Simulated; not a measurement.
# Angle-resolved view of the (100) face of bcc Ba (6-atom slab), part 3 of 3

How far below the vacuum do the levels of the (100) face of bcc Ba (6-atom slab) lie, and where along the normal do they sit? Spin–orbit coupling is left out of the bands unless a step names it.

DFT, PBEsol, plane-wave PAW, default files, scalar-relativistic.

So far, work function, upper face (eV): step 2 (relaxation) 2.40; step 3 (layer-resolved bands, DOS and potential) 2.41.

## (4) Other settings: basis.ecutwfc = "400 eV"

This step: DFT, PBEsol, plane-wave PAW, default files, scalar-relativistic; changed: basis.ecutwfc = "400 eV".

Some settings are changed to see whether the read-outs move.

input.yaml reads:

```yaml
crystal:
  lattice:
    - [5.013, 0.0, 0.0]
    - [0.0, 5.013, 0.0]
    - [0.0, 0.0, 28.5325]
  atoms:
    - { symbol: Ba, position: [1.0, 1.0, 0.709113001] }
    - { symbol: Ba, position: [0.5, 0.5, 0.6229835306] }
    - { symbol: Ba, position: [1.0, 1.0, 0.543923596] }
    - { symbol: Ba, position: [0.5, 0.5, 0.456076404] }
    - { symbol: Ba, position: [1.0, 1.0, 0.3770164694] }
    - { symbol: Ba, position: [0.5, 0.5, 0.290886999] }
kpoints:
  mp_grid: { grid: [8, 8, 1] }
scf:
  occupations: { method: fermi_dirac, width: 0.05 }
  n_extra_bands: 21
hamiltonian:
  xc: pbesol
  pseudopotentials: { kind: paw }
output:
  forces: true
  write_potential: true
  volumetric_format: []
  dos:
    projected: true
    de: 0.05
    e_range: [-30, 12]
    method: { smearing: { sigma: 0.15, scheme: gaussian } }
basis:
  ecutwfc: "400 eV"
```

Command:

```
$ dft run input.yaml --threads 4 --pin off --max-ram 10240MiB --backend cpu --events-out ev --progress --plain --runs-dir out
```

Numbers of over 12 decimals in the logs are rounded to 6 here.

Output:

```text
Warning: basis.ecutwfc = 400 eV is below the records' recommended 420 eV, and the density's cutoff is lower with it unless basis.ecutrho_ratio is high enough to keep the records' density cutoff: compare with a run at a higher cutoff
[...]
Crystal: 6 atoms, lattice volume = 717.027 Å³
Basis set: ecut = 400 eV, 13017 PW (Γ), exchange–correlation on 72×72×384 points (8 copies of the dense FFT grid, shifted against one another)
Bands: 51, of which v1, the nominal top of the filled ones, is band 30 counted from 1 (29 counted from 0)
Symmetry: 16 space group operations
[...]
k-points: 15 of 64
[...]
SCF iter   1: F=—  HF=-35174.512886 eV  |F-HF|=—  |Δ(HF+E_count)|=         —  Δρ=1.34e-3  dr2=4.03e-2  ethr=1.77e-3  ⟨swp⟩=14.9  Hψ=6037  notcnv=0  defer=30
[...]
SCF iter   7: F=-35174.512059 eV  HF=-35174.512059 eV  |F-HF|=9.17e-10  |Δ(HF+E_count)|=   7.49e-8  Δρ=1.08e-6  dr2=1.72e-8  ethr=1.67e-10  ⟨swp⟩=24.7  Hψ=6725  notcnv=0
SCF 1 converged in 7 iterations: F = -35174.512059 eV  dr2 = 1.72e-8
[...]
SCF converged after 7 iterations
Free energy (F): -35174.512059 eV
[...]
Internal energy: -35174.458579 eV  (E = F + TS)
E sigma→0 (E₀):  -35174.485319 eV
Entropy (-TS):   -0.053480 eV (-8.913 meV/atom)
Fermi energy:    1.941754 eV
[...]
--- Forces (eV/Å), atoms counted from 1 ---
  atom   1  Ba     0.00000000     0.00000000     0.01003602
  atom   2  Ba     0.00000000     0.00000000     0.00132611
  atom   3  Ba     0.00000000     0.00000000    -0.06808193
  atom   4  Ba     0.00000000     0.00000000     0.06808193
  atom   5  Ba     0.00000000     0.00000000    -0.00132611
  atom   6  Ba     0.00000000     0.00000000    -0.01003602
  max |Σ_I F_I| component: 0.00e0 eV/Å
--- Band table (eV; the first three rows and the last of 15) ---
  k-point 0: bands = [... 26 lower, 0.5240, 1.2355, 1.4116, 1.5580, 1.6906, 1.7009, 2.2896, 2.6991, ... 17 higher]
  k-point 1: bands = [... 26 lower, 0.6115, 1.2852, 1.5012, 1.6346, 1.6870, 1.8254, 2.3051, 2.6883, ... 17 higher]
  k-point 2: bands = [... 26 lower, 0.8193, 1.3238, 1.6224, 1.6698, 1.8342, 2.1260, 2.4253, 2.6517, ... 17 higher]
  k-point 14: bands = [... 26 lower, 1.7077, 1.7077, 2.3220, 2.3220, 2.3647, 2.3647, 2.4724, 2.4724, ... 17 higher]
```

Run time: 5.5 s. Hardware: 4 threads of Intel Xeon 6975P-C (Granite Rapids), shared host; peak memory 1.4 GiB.

This step gave:

| Item | Value |
| --- | --- |
| free energy | -35174.5121 eV |
| energy at zero smearing | -35174.4853 eV |

Simulated valence spectra by photon energy, shown to 13 eV, since a deeper line would dwarf them at some energies; the 100 % can be that line's tail at the edge; this run's widths, added to any smearing of the DOS itself: Gaussian 0.1 eV, Lorentzian 0.1 eV plus 0.03 an eV of depth. Table of intensity by binding energy, zero at the Fermi level; values in % of the maximum within 13 eV:

```
binding energy (eV)  21.2 eV  150 eV  250 eV  1486.7 eV  5414.7 eV
               -1.0    0.693    1.46    1.42       1.11      0.950
               -0.5     2.04    2.68    2.87       2.16       1.61
                0.0     49.4    33.3    46.2       34.6       18.5
                0.5     54.4    75.1    73.5       50.2       37.4
                1.0     11.5    42.6    31.6       19.6       20.4
                1.5     2.64    24.7    16.3       9.62       11.7
                2.0     1.03    16.3    10.5       6.25       7.93
                2.5    0.420    6.58    4.50       2.92       3.56
                3.0    0.194    1.98    1.62       1.29       1.36
                3.5    0.129    1.63    1.41       1.20       1.24
                4.0   0.0942    1.60    1.41       1.23       1.27
                4.5   0.0719    1.65    1.47       1.31       1.34
                5.0   0.0568    1.75    1.57       1.42       1.45
                5.5   0.0460    1.89    1.70       1.56       1.59
                6.0   0.0380    2.07    1.88       1.73       1.77
                6.5   0.0320    2.29    2.09       1.94       1.98
                7.0   0.0273    2.57    2.36       2.20       2.24
                7.5   0.0236    2.91    2.69       2.52       2.56
                8.0   0.0205    3.35    3.11       2.93       2.97
                8.5   0.0181    3.91    3.64       3.45       3.50
                9.0   0.0160    4.63    4.34       4.14       4.18
                9.5   0.0143    5.61    5.29       5.07       5.11
               10.0   0.0128    6.97    6.60       6.37       6.41
               10.5   0.0116    8.94    8.52       8.26       8.30
               11.0   0.0105    12.0    11.5       11.2       11.2
               11.5        -    17.0    16.4       16.1       16.1
               12.0        -    26.3    25.5       25.3       25.3
               12.5        -    47.0    46.1       46.0       46.0
```

Spectra as before, but with a recipe of its own (widths, and in some runs the light), which changes peak heights and what is resolved: Gaussian 0.1 eV, Lorentzian 0.1 eV plus 0.03 times the binding energy, linear light, analyser at 30°, emission 30° from the normal, Fermi edge at 300 K; some photon energies differ too.

Side by side:

```csv
quantity,this run,base run,difference
DOS at the Fermi level (states/eV/cell),7.1585,7.1586,-1.0e-4
```

The work function move by 0.00 eV at most against the base run, so this change doesn't matter for them.

## (5) Summary of results

| Quantity | Value |
| --- | --- |
| work function | 2.41 eV |
| states held at the top | -0.68 eV at X (49 % on each face); 0.76 eV at Γ (44 % on each face); 0.82 eV at Γ (44 % on each face); 1.62 eV at M (48 % on each face) |

**Reading.** The Fermi level of the (100) face of bcc Ba (6-atom slab) lies 2.41 eV below the vacuum. 5 levels of weight over 0.3 between −3.0 and 2.6 eV at the labelled points keep to the outer layers (over 36 % in the top region, under 6 % in the middle), as surface states do (in so thin a slab a quantum-well level with a node in the middle can look the same); of these the nearest to the zero is at -0.68 eV (X). At 21.2 eV the valence spectrum has its highest listed peak within 10.8 eV at 0.2 eV (Ba 5d*). At 1486.7 eV the valence spectrum has its highest listed peak within 13 eV at 0.2 eV (Ba 5d*), and the deeper Ba 5p line at 13.8 eV is higher still (without the spin–orbit splitting that a measurement shows). The shell named is the one with most of the intensity, cross sections included, not always the one with most states there. In the main run, from 1486.7 eV towards hard X-rays the Ba 5s share grows by 15 points, as its cross section falls more slowly with photon energy than those of the shells it gains on. Small or evenly spaced maxima in the DOS and spectra can be ripples of the k-mesh or the slab's few quantum-well levels. Spin–orbit coupling is left out, which matters for the heavy atoms here. The slab's own atoms span 11.9 Å, so bulk bands appear as a few quantum-well levels, and states of the two faces can mix.

[Logs are printed without paths, hosts, clocks, repeated set-up lines and the standing remarks that a program may print on its own settings, such as how far it seeks lower states.]

[Hosts, paths, dates, database ids (printed as entryN), source tags and the programs' standing remarks are cut or masked in the printed files.]

[Maps of the electrostatic potential energy from the program leave out the sawtooth potential of an applied field or a dipole correction, so their vacuum need not be flat; work functions include it.]
